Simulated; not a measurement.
# Sensitivity of the G0W0 gap of AlBO3 (R-3c)

Aim: change settings of a G0W0 run on AlBO3 (R-3c) and see what moves.

Method: G0W0 on PBE, plane waves, PAW.

**1. Set-up**

It takes space group R-3c (No. 167, trigonal). Conventional cell: a = 4.464 Å, b = 4.464 Å, c = 13.745 Å, α = 90.00°, β = 90.00°, γ = 120.00°. Nearest to Al lie 6 O at 1.92 Å. B has 3 O at 1.38 Å nearest. Nearest to O lie 1 B at 1.38 Å and 2 Al at 1.92 Å. Farther neighbours and most contacts between anions are not listed.

The cell and positions come from the Crystallography Open Database and are kept as given unless a step says otherwise. The default PAW set here is soft_2. Its files were made with PBE.

**2. The base run: 4×4×4 mesh, 116 empty bands, screening to 75 eV**

G0W0 replaces the xc potential by the self-energy, built once from these orbitals. Only a window of levels is corrected, while the sums run over the empty bands that the input names.

File input.yaml:

```yaml
crystal:
  lattice:
    - [2.2319, 1.2885880658, 4.5816666667]
    - [-2.2319, 1.2885880658, 4.5816666667]
    - [0.0, -2.5771761316, 4.5816666667]
  atoms:
    - { symbol: Al, position: [0.0, 0.0, 0.0] }
    - { symbol: Al, position: [0.5, 0.5, 0.5] }
    - { symbol: B, position: [0.25, 0.25, 0.25] }
    - { symbol: B, position: [0.75, 0.75, 0.75] }
    - { symbol: O, position: [0.94098, 0.55902, 0.25] }
    - { symbol: O, position: [0.25, 0.94098, 0.55902] }
    - { symbol: O, position: [0.55902, 0.25, 0.94098] }
    - { symbol: O, position: [0.05902, 0.44098, 0.75] }
    - { symbol: O, position: [0.75, 0.05902, 0.44098] }
    - { symbol: O, position: [0.44098, 0.75, 0.05902] }
kpoints:
  mp_grid: { grid: [4, 4, 4] }
hamiltonian:
  xc: pbe
scf:
  occupations: { method: fixed }
gw:
  n_empty_bands: 116
  ecut_chi: 75.0
  qp_bands: [v3, c3]
  qp_kpoints: band_edges
  screening: { model: contour_deformation }
```

Command:

```
> dft run input.yaml --threads 3 --pin off --max-ram 64512MiB --backend cuda --events-out ev --progress --plain --runs-dir out --devices 1 --max-vram 24GiB  # rebuilt from the run's record
```

Numbers of over 12 decimals in the logs are rounded to 6 here.

Log:

```text
GPUs: using 1 of 1 available (devices: 1).
Engine: dft, x86_64-unknown-linux-gnu
Pseudopotentials: kind: paw
Pseudopotential: Al, paw, valence charge 3, recommended cutoff 420 eV (normal), Al.paw
Pseudopotential: B, paw, valence charge 3, recommended cutoff 420 eV (normal), B.paw
Pseudopotential: O, paw, valence charge 6, recommended cutoff 420 eV (normal), O.paw
Functional definition: PBE
  parameter kappa = 0.804
  parameter beta = 0.066725
  exchange = pbe_x(kappa = kappa, mu = beta*pi^2/3)
  correlation = pbe_c(beta = beta)
device memory: the entry about to start is reckoned to put 1.6 GiB on a device that reports 72.0 GiB free (of which the cap on the GPU budget leaves the run 24.0 GiB)
GPU FFT provider: cuFFT
GPU libraries: cuBLAS 13.8.1, cuFFT 12.4.0, cuSOLVER 12.3.2
Crystal: 10 atoms, lattice volume = 79.061 Å³
Basis set: ecut = 420 eV, 1539 PW (Γ)
Bands: 34, of which v1, the nominal top of the filled ones, is band 24 counted from 1 (23 counted from 0)
Symmetry: 12 space group operations
Space group: R-3c (ITA 167), of the structure as read, at distance tolerance 4.3e-5 Å
k-points: 13 of 64
Non-local potential: Al, projectors of the file, l = 0: 2, l = 1: 2, l = 2: 1
Non-local potential: B, projectors of the file, l = 0: 2, l = 1: 2, l = 2: 1
Non-local potential: O, projectors of the file, l = 0: 2, l = 1: 2, l = 2: 1
PAW form: soft (Blöchl's): semilocal exchange-correlation on the pseudo side does not see the compensation charge
PAW one-centre angular grid: Al, 110 points (default); XC on 64 Gauss nodes
PAW one-centre angular grid: B, 110 points (default); XC on 64 Gauss nodes
PAW one-centre angular grid: O, 110 points (default); XC on 64 Gauss nodes
Initial density: superposition of atomic densities (neutral atoms: chi_scale 0, normalization atom), corrected by the library's trained network
Initial wavefunctions: pseudopotential atomic-orbital guess
GPU buffer pool allocated for 46656 grid points (all kernels)
GPU transforms: local potential and band sums: pruned to the plane-wave sphere, on 36×36×36
Functional: x = pbe(κ = 0.804, μ = 0.219515), c = pbe(β = 0.066725)
SCF iter   1: F=—  HF=-4803.394005 eV  |F-HF|=—  |Δ(HF+E_count)|=         —  Δρ=1.57e-3  dr2=7.01e-4  ethr=1.77e-3  ⟨swp⟩=5.0  Hψ=1697  notcnv=0  defer=98
preconditioner: auto → Resta (q_TF=auto, 2.511 Å⁻¹)  ε∞=3.6  [insulator: Δε(μ)=5.943 eV  Ē_g=18.004 eV  n_scr=20 (ndim 8)  ℏωp=28.9 eV  f_vac=0.000  ε∞_Penn≈3.6]
SCF iter   2: F=—  HF=-4803.396891 eV  |F-HF|=—  |Δ(HF+E_count)|=   2.89e-3  Δρ=8.59e-4  dr2=2.16e-4  ethr=1.46e-6  ⟨swp⟩=2.2  Hψ=886  notcnv=0  defer=104
SCF iter   3: F=—  HF=-4803.397511 eV  |F-HF|=—  |Δ(HF+E_count)|=   6.21e-4  Δρ=2.63e-4  dr2=3.59e-5  ethr=4.50e-7  ⟨swp⟩=2.0  Hψ=658  notcnv=0  defer=104
[...]
E_xc         = -591.569255
  E_vxc        = -706.284711  (∫ρ·V_xc dr)
  E_paw        = -2045.609900  (= ΣΔE_a)
  E_vpaw       = -233.167463  (= ΣTr[D̂ρ^β])
  E_aug_tail   = 0.015369  (compensation charges beyond the density's cutoff)
  E_ewald      = -2378.116803
  E_smearing   = -0.000000  (= −TS)
  E_closure    = 0.000000  (closes the sum)
  Σ components = -4803.397511   (vs F -4803.397511, Δ=0.00e0)
--- Band table (eV; the first three rows and the last of 13) ---
  k-point 0: bands = [... 20 lower, 6.2581, 6.4878, 7.3484, 7.3484, 13.5255, 13.8639, 15.9306, 18.4098, ... 6 higher]
  k-point 1: bands = [... 20 lower, 6.0600, 6.5585, 6.7964, 7.2195, 13.7573, 14.9910, 15.1854, 17.8873, ... 6 higher]
  k-point 2: bands = [... 20 lower, 5.9482, 5.9482, 7.0561, 7.0561, 14.2732, 14.2732, 16.9312, 16.9312, ... 6 higher]
  k-point 12: bands = [... 20 lower, 6.7007, 6.7007, 6.7007, 6.7007, 13.8603, 13.8603, 16.5906, 16.5906, ... 6 higher]
--- G₀W₀: contour deformation, 5 samples at zero and on the imaginary axis and 2 off it, 64 q-points, 116 empty bands' worth ---
  eigenvalues of the whole cell's RPA ε∞ on this k-mesh (on a slab, of 1 + 4πα/V) = 2.8988, 3.1970, 3.1970; static W/v taken at q = 0 is 0.321494
  bands read: the sum over 140 bands ends inside a degenerate multiplet in 3 slots, whose members it reads at an even weight; the widest, k=12: bands 139 to 142 (counted from 1) at 2/4 each
  gw.qp_kpoints: band_edges: 12 of 13 stored k-points solved, in 1 pass; an edge of the gap read off the rows below is read off those points alone
    valence top: of the k-points left out ik 6 came nearest to being solved in a further pass, in band 24 (counted from 1, as in the quasiparticle table): it holds the edge there only if its correction is more favourable than any solved in that band by at least 0.508 eV; those differ by 0.127 eV
    conduction bottom: of the k-points left out ik 6 came nearest to being solved in a further pass, in band 25 (counted from 1, as in the quasiparticle table): it holds the edge there only if its correction is more favourable than any solved in that band by at least 0.925 eV; those differ by 0.253 eV
    ik  band        ε_KS         Σx   Σc(E_QP)       V_xc       Z   E_QP_lin       E_QP  E_QP is
     0    22      6.4878   -26.1536     4.7279   -20.2853  0.8056     5.3368     5.3474  root
     0    23      7.3484   -27.4452     4.8606   -21.5826  0.8093     6.3389     6.3464  root
     0    24      7.3484   -27.4452     4.8606   -21.5826  0.8093     6.3389     6.3464  root
     0    25     13.5255    -7.8105    -4.1453   -13.5797  0.8424    15.1652    15.1495  root
     0    26     13.8639   -11.0744    -4.0215   -16.5216  0.8530    15.3002    15.2897  root
     0    27     15.9306    -8.8433    -4.7330   -15.6087  0.8252    17.9979    17.9628  root
     1    22      6.5585   -26.5502     4.8016   -20.6139  0.8066     5.4133     5.4237  root
     1    23      6.7964   -26.6758     4.8231   -20.7439  0.8065     5.6777     5.6876  root
[...]
12    24      6.7007   -27.0697     4.8473   -21.1324  0.8093     5.6014     5.6107  root
    12    25     13.8603    -6.8965    -4.4170   -12.8896  0.8463    15.4517    15.4365  root
    12    26     13.8603    -6.8965    -4.4170   -12.8896  0.8463    15.4517    15.4365  root
    12    27     16.5906   -11.5085    -4.3447   -17.7297  0.8370    18.4915    18.4670  root
[key lines of the parts left out:]
SCF converged after 6 iterations
Free energy (F): -4803.397511 eV
Fermi energy:    7.348381 eV
```

The job ended after 6.9 s (1 × NVIDIA H100 80GB HBM3 (shared by 3 runs) with 3 threads of AMD EPYC 7R13 (Zen 3), shared host; peak memory 1.1 GiB).

In the SCF lines HF is the Harris–Foulkes energy and dr2 the Hartree energy of the density residual, in eV; the loop may stop once dr2 is under the threshold and the program's other checks hold. Hψ counts applications of the Hamiltonian.

Numbers from this step:

| Quantity | Value |
| --- | --- |
| bands summed | 140 |
| RPA ε∞ on this mesh (eigenvalues) | 2.899, 3.197, 3.197 |
| plane waves in the screening matrix | 121 |
| q-points in the mesh | 64 |
| G0W0 gap on the mesh | 8.447 eV |
| k of the valence top | 0, 0, 0 |
| k of the conduction bottom | 0.25, 0.25, 0.25 |
| starting gap on the mesh | 5.941 eV |
| Z at the valence top | 0.8093 |
| Z at the conduction bottom | 0.8489 |
| least direct G0W0 gap on the computed points | 8.672 eV |

The gap on the mesh goes from 5.94 eV to 8.45 eV, a correction of +2.51 eV. Between the two edge states, bare exchange in place of the xc potential would open the gap by 11.64 eV, and correlation takes back 9.13 eV.

**3. Variant: guard bands**

Edit input.yaml of step 2 so:

```diff
@@ -23,4 +23,4 @@
 gw:
-  n_empty_bands: 116
-  ecut_chi: 75.0
+  n_empty_bands: 128
+  ecut_chi: 80
   qp_bands: [v3, c3]
@@ -28 +28,2 @@
   screening: { model: contour_deformation }
+  n_guard_bands: 2
```

Log:

```text
GPUs: using 1 of 1 available (devices: 1).
[...]
GPU FFT provider: cuFFT
GPU libraries: cuBLAS 13.8.1, cuFFT 12.4.0, cuSOLVER 12.3.2
Crystal: 10 atoms, lattice volume = 79.061 Å³
Basis set: ecut = 420 eV, 1539 PW (Γ)
Bands: 34, of which v1, the nominal top of the filled ones, is band 24 counted from 1 (23 counted from 0)
[... 1 set-up line as in the run before ...]
[...]
k-points: 13 of 64
[...]
GPU buffer pool allocated for 46656 grid points (all kernels)
[...]
SCF iter   1: F=—  HF=-4803.394005 eV  |F-HF|=—  |Δ(HF+E_count)|=         —  Δρ=1.57e-3  dr2=7.01e-4  ethr=1.77e-3  ⟨swp⟩=5.0  Hψ=1697  notcnv=0  defer=98
[...]
SCF iter   6: F=-4803.397511 eV  HF=-4803.397511 eV  |F-HF|=3.06e-9  |Δ(HF+E_count)|=   2.05e-7  Δρ=3.20e-6  dr2=3.67e-9  ethr=2.08e-10  ⟨swp⟩=11.5  Hψ=1951  notcnv=0
SCF 1 converged in 6 iterations: F = -4803.397511 eV  dr2 = 3.67e-9
[...]
NSCF: frozen V_eff on 13 k-points
[...]
G₀W₀ screening: q 1/13
[... further progress lines ...]
[...]
SCF converged after 6 iterations
Free energy (F): -4803.397511 eV
[...]
Internal energy: -4803.397511 eV  (E = F + TS)
E sigma→0 (E₀):  -4803.397511 eV
Fermi energy:    7.348381 eV
[...]
--- Band table (eV; the first three rows and the last of 13) ---
  k-point 0: bands = [... 20 lower, 6.2581, 6.4878, 7.3484, 7.3484, 13.5255, 13.8639, 15.9306, 18.4098, ... 6 higher]
  k-point 1: bands = [... 20 lower, 6.0600, 6.5585, 6.7964, 7.2195, 13.7573, 14.9910, 15.1854, 17.8873, ... 6 higher]
  k-point 2: bands = [... 20 lower, 5.9482, 5.9482, 7.0561, 7.0561, 14.2732, 14.2732, 16.9312, 16.9312, ... 6 higher]
  k-point 12: bands = [... 20 lower, 6.7007, 6.7007, 6.7007, 6.7007, 13.8603, 13.8603, 16.5906, 16.5906, ... 6 higher]
[...]
0    22      6.4878   -26.1536     4.7049   -20.2853  0.8049     5.3133     5.3244  root
     0    23      7.3484   -27.4452     4.8357   -21.5826  0.8086     6.3135     6.3214  root
     0    24      7.3484   -27.4452     4.8357   -21.5826  0.8086     6.3135     6.3214  root
     0    25     13.5255    -7.8105    -4.1874   -13.5797  0.8418    15.1223    15.1074  root
     0    26     13.8639   -11.0744    -4.0388   -16.5216  0.8524    15.2826    15.2724  root
     0    27     15.9306    -8.8433    -4.7787   -15.6087  0.8245    17.9506    17.9172  root
     1    22      6.5585   -26.5502     4.7775   -20.6139  0.8059     5.3887     5.3996  root
     1    23      6.7964   -26.6758     4.8000   -20.7439  0.8058     5.6542     5.6645  root
[...]
12    24      6.7007   -27.0697     4.8213   -21.1324  0.8086     5.5749     5.5847  root
    12    25     13.8603    -6.8965    -4.4571   -12.8896  0.8458    15.4108    15.3963  root
    12    26     13.8603    -6.8965    -4.4571   -12.8896  0.8458    15.4108    15.3963  root
    12    27     16.5906   -11.5085    -4.3744   -17.7297  0.8363    18.4610    18.4374  root
```

It took 16 s on 1 × NVIDIA H100 80GB HBM3 (shared by 3 runs) with 3 threads; peak memory 1.1 GiB.

The G0W0 gap on the mesh is 8.434 eV.

Against the base:

```csv
setting,base,variant
empty bands,116,128
screening cutoff (eV),75.0,80
n guard bands,-,2
```

```csv
quantity,variant,base
starting gap on the mesh,5.941,5.941
G0W0 gap on the mesh,8.434,8.447
least direct G0W0 gap on the computed points,8.659,8.672
Z at the valence top,0.809,0.809
Z at the conduction bottom,0.848,0.849
```

**4. Outcome**

- base: 8.45 eV, 6.9 s
- guard bands: 8.43 eV, 16 s

**Reading.** Guard bands: the gap moves by −0.01 eV and the time by a factor of 2.4. The variant differs from the base in empty bands, screening cutoff and n guard bands together, so the change can't be laid to one of them. All runs here use a coarse mesh and modest cutoffs; they test settings and are not final values.

[Paths, hosts, dates, memory and timing lines, banners, echoed tables and standing remarks are left out of the program output.]

[Logs are printed without paths, hosts, clocks, repeated set-up lines and the standing remarks that a program may print on its own settings, such as how far it seeks lower states.]

[Runs of the session that timed out or met a known fault of the program may be left out.]

[Cells called generated may have been cut or substituted from an entry of the Crystallography Open Database or the Materials Project.]

[Hosts, paths, dates, database ids (printed as entryN), source tags and the programs' standing remarks are cut or masked in the printed files.]
